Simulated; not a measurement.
# Collinear magnetic orders of hypothetical GdSn2Os2

A self-consistent run ends on one state, which hangs on the start. Several orders of hypothetical GdSn2Os2 are therefore started and their energies compared.

Calculated with an electronic-structure code; LDA with U = 7.8 eV on Gd f; plane-wave spin-polarised DFT, collinear, default PAW files, relaxation of atoms and cell.

This is a report of a sequence of runs, with most program output left out.

In doubt: couplings from runs with rigid moments are approximate, which bears on exchange couplings and what follows from them.

## 1. The structure

It takes space group I4/mmm (No. 139, tetragonal). Conventional cell: a = 4.310 Å, b = 4.310 Å, c = 9.915 Å, α = 90.00°, β = 90.00°, γ = 90.00°. Gd has 8 Os at 3.28 Å and 10 Sn at 3.32 to 3.63 Å nearest. Sn has 4 Os at 2.44 Å and 1 Sn at 2.65 Å and 5 Gd at 3.32 to 3.63 Å nearest. Os has 4 Sn at 2.44 Å and 4 Os at 3.05 Å and 4 Gd at 3.28 Å nearest. invented: GdSi2Ru2 (I4/mmm) with Os for Ru, Sn for Si. Farther neighbours are not listed.

## 2. A first, coarse relaxation

Lattice and positions are set free, within the symmetry that the program keeps.

Contents of input.yaml:

```yaml
crystal:
  lattice:
    - [-2.154927, 2.154927, 4.957331]
    - [2.154927, -2.154927, 4.957331]
    - [2.154927, 2.154927, -4.957331]
  atoms:
    - { symbol: Gd, position: [0.0, 0.0, 0.0], spin: 7.0 }
    - { symbol: Sn, position: [0.36649989, 0.36649989, 0.0] }
    - { symbol: Sn, position: [0.63350011, 0.63350011, 0.0] }
    - { symbol: Os, position: [0.25, 0.75, 0.5] }
    - { symbol: Os, position: [0.75, 0.25, 0.5] }
magnetization:
  spin_polarized: true
kpoints:
  mp_grid: { grid: [8, 8, 8] }
hamiltonian:
  xc: lda
  hubbard: { sites: [{ species: Gd, l: f, u_eff: 7.8 }] }
scf:
  occupations: { method: fermi_dirac, width: 0.05 }
  lower_state_search: "off"
relax:
  adjacent_minimum: "off"
  f_tol: 0.05
  max_steps: 40
  cell: { stress_tol: 0.5 }
```

Launch:

```bash
dft run input.yaml --threads 2 --pin off --max-ram 5120MiB --backend cpu --events-out ev --progress --plain --runs-dir out
```

Elapsed: 2.5 min, on 2 threads of Arm Neoverse V1, shared host; peak memory 0.97 GiB.

Step by step:

```tsv
step	energy less that of the first step (eV)	largest force component (eV/Å)	pressure (GPa)	volume (Å³)
1	0.0000	2.6129	25.87	92.08
2	-0.8495	0.9918	-3.56	105.25
3	-0.9181	0.4219	-1.62	104.76
4	-0.9446	0.1284	-0.23	103.16
5	-0.9483	0.0246	0.12	102.57
6*	-0.9584	0.0276	0.19	102.57
```

Relaxation steps marked * repeat the geometry before them on a plane-wave basis chosen anew for their cell, so energy and pressure can jump there.

The run keeps the 16 symmetry operations that it works with, so distortions that break them were not tested.

```tsv
conventional cell, symmetrised	before	after	change
a (Å)	4.310	4.368	+1.4 %
b (Å)	4.310	4.368	+1.4 %
c (Å)	9.915	10.751	+8.4 %
volume (Å³/atom)	18.42	20.51	+11.4 %
```

The atoms that moved most (Å, as changes of fractional coordinates times the final cell):

```tsv
atom	dx	dy	dz	length
Sn2	0.000	0.000	0.088	0.088
Sn3	0.000	0.000	-0.088	0.088
```

Final coordinates:

```cif
data_structure
_symmetry_space_group_name_H-M 'P 1'
_symmetry_Int_Tables_number 1
_cell_length_a 6.1999
_cell_length_b 6.1999
_cell_length_c 6.1999
_cell_angle_alpha 138.747
_cell_angle_beta 138.747
_cell_angle_gamma 59.761
_cell_volume 102.57
loop_
_atom_site_label
_atom_site_type_symbol
_atom_site_fract_x
_atom_site_fract_y
_atom_site_fract_z
_atom_site_occupancy
Gd1 Gd 0.00000 0.00000 0.00000 1
Sn2 Sn 0.37470 0.37470 0.00000 1
Sn3 Sn 0.62530 0.62530 0.00000 1
Os4 Os 0.25000 0.75000 0.50000 1
Os5 Os 0.75000 0.25000 0.50000 1
```

The relaxation ends with a largest force component of 0.028 eV/Å and a pressure of 0.19 GPa.

## 3. Relaxing the structure

This relaxation starts from the cell in which the run before ended, with a plane-wave basis chosen for that cell.

input.yaml, the sections that differ from step 2:

```yaml
crystal:
  lattice:
    - [-2.18408995, 2.18408995, 5.375719]
    - [2.18408995, -2.18408995, 5.375719]
    - [2.18408995, 2.18408995, -5.375719]
  atoms:
    - { symbol: Gd, position: [0.0, 0.0, 0.0], spin: 7.0 }
    - { symbol: Sn, position: [0.37470051, 0.37470051, 0.0] }
    - { symbol: Sn, position: [0.62529949, 0.62529949, 0.0] }
    - { symbol: Os, position: [0.25, 0.75, 0.5] }
    - { symbol: Os, position: [0.75, 0.25, 0.5] }
kpoints:
  mp_grid: { grid: [12, 12, 12] }
relax:
  adjacent_minimum: "off"
  f_tol: 0.01
  max_steps: 60
  cell: {}
# magnetization, hamiltonian, scf: as in step 2
```

It took 4.1 min on 2 threads; peak memory 1.8 GiB; 8 min of CPU time.

Relaxation path:

```tsv
step	energy less that of the first step (eV)	largest force component (eV/Å)	pressure (GPa)	volume (Å³)
1	0.0000	0.0473	0.19	102.57
2	0.0004	0.0691	-0.22	102.97
3	-0.0001	0.0009	-0.01	102.76
4*	-0.0002	0.0009	-0.01	102.76
```

Relaxation steps marked * repeat the geometry before them on a plane-wave basis chosen anew for their cell, so energy and pressure can jump there. Relaxation step 2 was tried and not accepted.

The run keeps the 16 symmetry operations that it works with, so distortions that break them were not tested.

```tsv
conventional cell, symmetrised	before	after	change
a (Å)	4.368	4.370	+0.0 %
b (Å)	4.368	4.370	+0.0 %
c (Å)	10.751	10.764	+0.1 %
volume (Å³/atom)	20.51	20.55	+0.2 %
```

The cell grew by 0.2 % in volume.

## 4. Order 1, typed as ferro +

A self-consistent run from these starting moments shows which magnetic state they lead to.

All moments start parallel, the simplest order.

input.yaml, the sections that differ from step 3:

```yaml
crystal:
  lattice:
    - [-2.18481617, 2.18481617, 5.38178661]
    - [2.18481617, -2.18481617, 5.38178661]
    - [2.18481617, 2.18481617, -5.38178661]
  atoms:
    - { symbol: Gd, position: [0.0, 0.0, 0.0], spin: 7.0 }
    - { symbol: Sn, position: [0.37449531, 0.37449531, 0.0] }
    - { symbol: Sn, position: [0.62550469, 0.62550469, 0.0] }
    - { symbol: Os, position: [0.25, 0.75, 0.5] }
    - { symbol: Os, position: [0.75, 0.25, 0.5] }
checkpoint:
  write: ground.run
  compress: false
  write_wavefunctions: false
  write_every: 100000
# magnetization, kpoints, hamiltonian, scf: as in step 3
# relax: removed
```

The job ended after 1.7 min (2 threads; peak memory 1.5 GiB; 3.4 min of CPU time).

Site moment by atom:

```tsv
atom	site moment (μB)
Gd1	7.14
Sn2	-0.01
Sn3	-0.01
Os4	-0.03
Os5	-0.03
```

The run ends ferromagnetic, with moments up to 7.14 μB.

## 5. Run 2 (antiferro q=(0,1/2,0) +−)

Wavevectors q are in fractions of the reciprocal vectors of the first cell as typed.

Now an order with opposed moments, at the same cutoff and smearing.

This order needs a doubled cell of 10 atoms.

input.yaml, the sections that differ from step 4:

```yaml
crystal:
  lattice:
    - [-2.18481617, 2.18481617, 5.38178661]
    - [4.36963234, -4.36963234, 10.76357322]
    - [2.18481617, 2.18481617, -5.38178661]
  atoms:
    - { symbol: Gd, position: [0.0, 0.0, 0.0], spin: 7.0 }
    - { symbol: Gd, position: [0.0, 0.5, 0.0], spin: -7.0 }
    - { symbol: Sn, position: [0.37449531, 0.187247655, 0.0] }
    - { symbol: Sn, position: [0.37449531, 0.687247655, 0.0] }
    - { symbol: Sn, position: [0.62550469, 0.312752345, 0.0] }
    - { symbol: Sn, position: [0.62550469, 0.812752345, 0.0] }
    - { symbol: Os, position: [0.25, 0.375, 0.5] }
    - { symbol: Os, position: [0.25, 0.875, 0.5] }
    - { symbol: Os, position: [0.75, 0.125, 0.5] }
    - { symbol: Os, position: [0.75, 0.625, 0.5] }
kpoints:
  mp_grid: { grid: [12, 6, 12] }
# magnetization, hamiltonian, scf, checkpoint: as in step 4
```

Run time: 13 s. Hardware: 2 threads; peak memory 1.9 GiB.

The run ended with an error.

The program's message: “Error: memory limit exceeded: the `cold-start seed` phase needs 5.01 GiB against the run's memory maximum of 5.00 GiB; largest carriers: wavefunctions 2.96 GiB, hubbard atomic tables 1.59 GiB, unmodel …”

The program's reason: memory limit exceeded: the `cold-start seed` phase needs 5.01 GiB against the run's memory maximum of 5.00 GiB.

## 6. Start 3: antiferro q=(0,0,1/2) +−

The density is converged from the given moments; the state reached depends on that start.

The cell is doubled to 10 atoms to hold this order.

input.yaml, the sections that differ from step 5:

```yaml
crystal:
  lattice:
    - [-2.18481617, 2.18481617, 5.38178661]
    - [2.18481617, -2.18481617, 5.38178661]
    - [4.36963234, 4.36963234, -10.76357322]
  atoms:
    - { symbol: Gd, position: [0.0, 0.0, 0.0], spin: 7.0 }
    - { symbol: Gd, position: [0.0, 0.0, 0.5], spin: -7.0 }
    - { symbol: Sn, position: [0.37449531, 0.37449531, 0.0] }
    - { symbol: Sn, position: [0.37449531, 0.37449531, 0.5] }
    - { symbol: Sn, position: [0.62550469, 0.62550469, 0.0] }
    - { symbol: Sn, position: [0.62550469, 0.62550469, 0.5] }
    - { symbol: Os, position: [0.25, 0.75, 0.25] }
    - { symbol: Os, position: [0.25, 0.75, 0.75] }
    - { symbol: Os, position: [0.75, 0.25, 0.25] }
    - { symbol: Os, position: [0.75, 0.25, 0.75] }
kpoints:
  mp_grid: { grid: [12, 12, 6] }
# magnetization, hamiltonian, scf, checkpoint: as in step 5
```

Run time: 3.2 min. Hardware: 2 threads; peak memory 4 GiB.

Site moment by atom:

```tsv
atom	site moment (μB)
Gd1	7.13
Gd2	-7.13
Sn3	0.00
Sn4	0.00
Sn5	0.00
Sn6	0.00
Os7	0.00
Os8	0.00
Os9	0.00
Os10	0.00
```

The run ends antiferromagnetic, with moments up to 7.13 μB, 0.497 meV an atom above the first run in free energy.

## 7. Order 4, typed as antiferro q=(1/2,1/2,1/2) +−

This order needs a doubled cell of 10 atoms.

This run holds the same structure in another cell (a 6.206 → 12.411 Å, b 6.206 → 10.764 Å, c 12.411 → 4.370 Å, α 138.8 → 90.0°, β 138.8 → 69.4°, γ 59.7 → 29.9°).

input.yaml, the sections that differ from step 6:

```yaml
crystal:
  lattice:
    - [-4.36963234, 4.36963234, 10.76357322]
    - [0.0, 0.0, 10.76357322]
    - [0.0, 4.36963234, 0.0]
  atoms:
    - { symbol: Gd, position: [0.0, 0.0, 0.0], spin: 7.0 }
    - { symbol: Gd, position: [0.5, 0.0, 0.0], spin: -7.0 }
    - { symbol: Sn, position: [0.0, 0.37449531, 0.0] }
    - { symbol: Sn, position: [0.5, 0.37449531, 0.0] }
    - { symbol: Sn, position: [0.0, 0.62550469, 0.0] }
    - { symbol: Sn, position: [0.5, 0.62550469, 0.0] }
    - { symbol: Os, position: [0.5, 0.75, 0.5] }
    - { symbol: Os, position: [0.0, 0.75, 0.5] }
    - { symbol: Os, position: [0.0, 0.25, 0.5] }
    - { symbol: Os, position: [0.5, 0.25, 0.5] }
kpoints:
  mp_grid: { grid: [6, 12, 12] }
# magnetization, hamiltonian, scf, checkpoint: as in step 6
```

Run time: 2.6 min. Hardware: 2 threads; peak memory 3 GiB.

The run ends antiferromagnetic, with moments up to 7.11 μB, 1.13 meV an atom above the first run in free energy.

## 8. The states side by side

Lowest of the starts tried; no proof of the ground state. Ranking, by row:

```tsv
typed order	final state	order kept	energy over the lowest (meV an atom)	energy (meV a magnetic atom)	largest moment (μB)	net moment (μB a cell)	atoms
ferro +	ferromagnetic	yes	0	0	7.138	7.184	5
antiferro q=(0,0,1/2) +-	antiferromagnetic	yes	0.497	2.484	7.128	0	10
antiferro q=(1/2,1/2,1/2) +-	antiferromagnetic	yes	1.131	5.654	7.115	0	10
```

## 9. Against a Heisenberg model

Couplings from a run on the lowest state (rigid moments), for some of the shells:

```tsv
pair	distance (Å)	mean J (meV)	range within the shell (meV)
Gd–Gd	4.37	0.0628	0
Gd–Gd	6.18	-0.0559	0
Gd–Gd	6.21	0.364	0
Gd–Gd	8.74	-0.0226	0
Gd–Gd	8.76	0.0150	0
Gd–Gd	9.77	0.00134	0
Gd–Gd	10.72	0.00185	0
```

With E = −Σ J e·e over ordered pairs, summed pair by pair out to 10.76 Å, the orders cost (meV a magnetic atom):

```tsv
typed order	self-consistent	from the couplings
ferro +	0.0	0.0
antiferro q=(0,0,1/2) +-	2.5	3.7
antiferro q=(1/2,1/2,1/2) +-	5.7	6.3
```

## 10. Results

```json
{
  "lowest state found": "ferromagnetic (typed ferro +)",
  "largest site moment in that state": "7.14 μB",
  "net moment a cell in that state": "7.18 μB",
  "next state": "antiferromagnetic, 2.48 meV a magnetic atom higher"
}
```

Of the runs that finished, the ferromagnetic state from the start «ferro +» lies lowest, with moments up to 7.14 μB, 2.5 meV a magnetic atom below the next, an antiferromagnetic state. The moments on Gd change by no more than 1 % between the orders, so they keep their size. A coupling run on the lowest state with moments reads a negative rotation (-0.53 meV a cell at q = (0.00, 0.21, -0.14) of its cell, a point of a coarse mesh), so another order, collinear or not, may lie lower; for orders in the ranking the self-consistent energies outweigh this reading. The couplings rank the orders as the self-consistent runs do; the largest miss is 1.21 meV, on an order at 2.48 meV. Not in the ranking, since the run did not finish: «antiferro q=(0,1/2,0) +−». Over both relaxations the volume changed by +11.6 %. The shortest Gd–Gd distance went from 4.31 to 4.37 Å.

What this leaves open: Only free energies at a smearing of 0.05 eV are compared; with states at the Fermi level the differences shift at zero width. Only the starts of this study were tried, which is no proof of the ground state: further patterns and wavevectors are not in the ranking. The program's own search for lower states was off in the run that this rests on. The 4f shell is half filled, so it carries no orbital moment to first order.

[Logs and program files are shortened in this print: banners, set-up blocks, solver, clock and traceback lines can be left out without a mark of their own.]

[Logs are printed without paths, hosts, clocks, repeated set-up lines and the standing remarks that a program may print on its own settings, such as how far it seeks lower states.]

[Hosts, paths, dates, database ids (printed as entryN), source tags and the programs' standing remarks are cut or masked in the printed files.]

[Where a cell is said to come from a database of computed structures, the database is the Materials Project.]
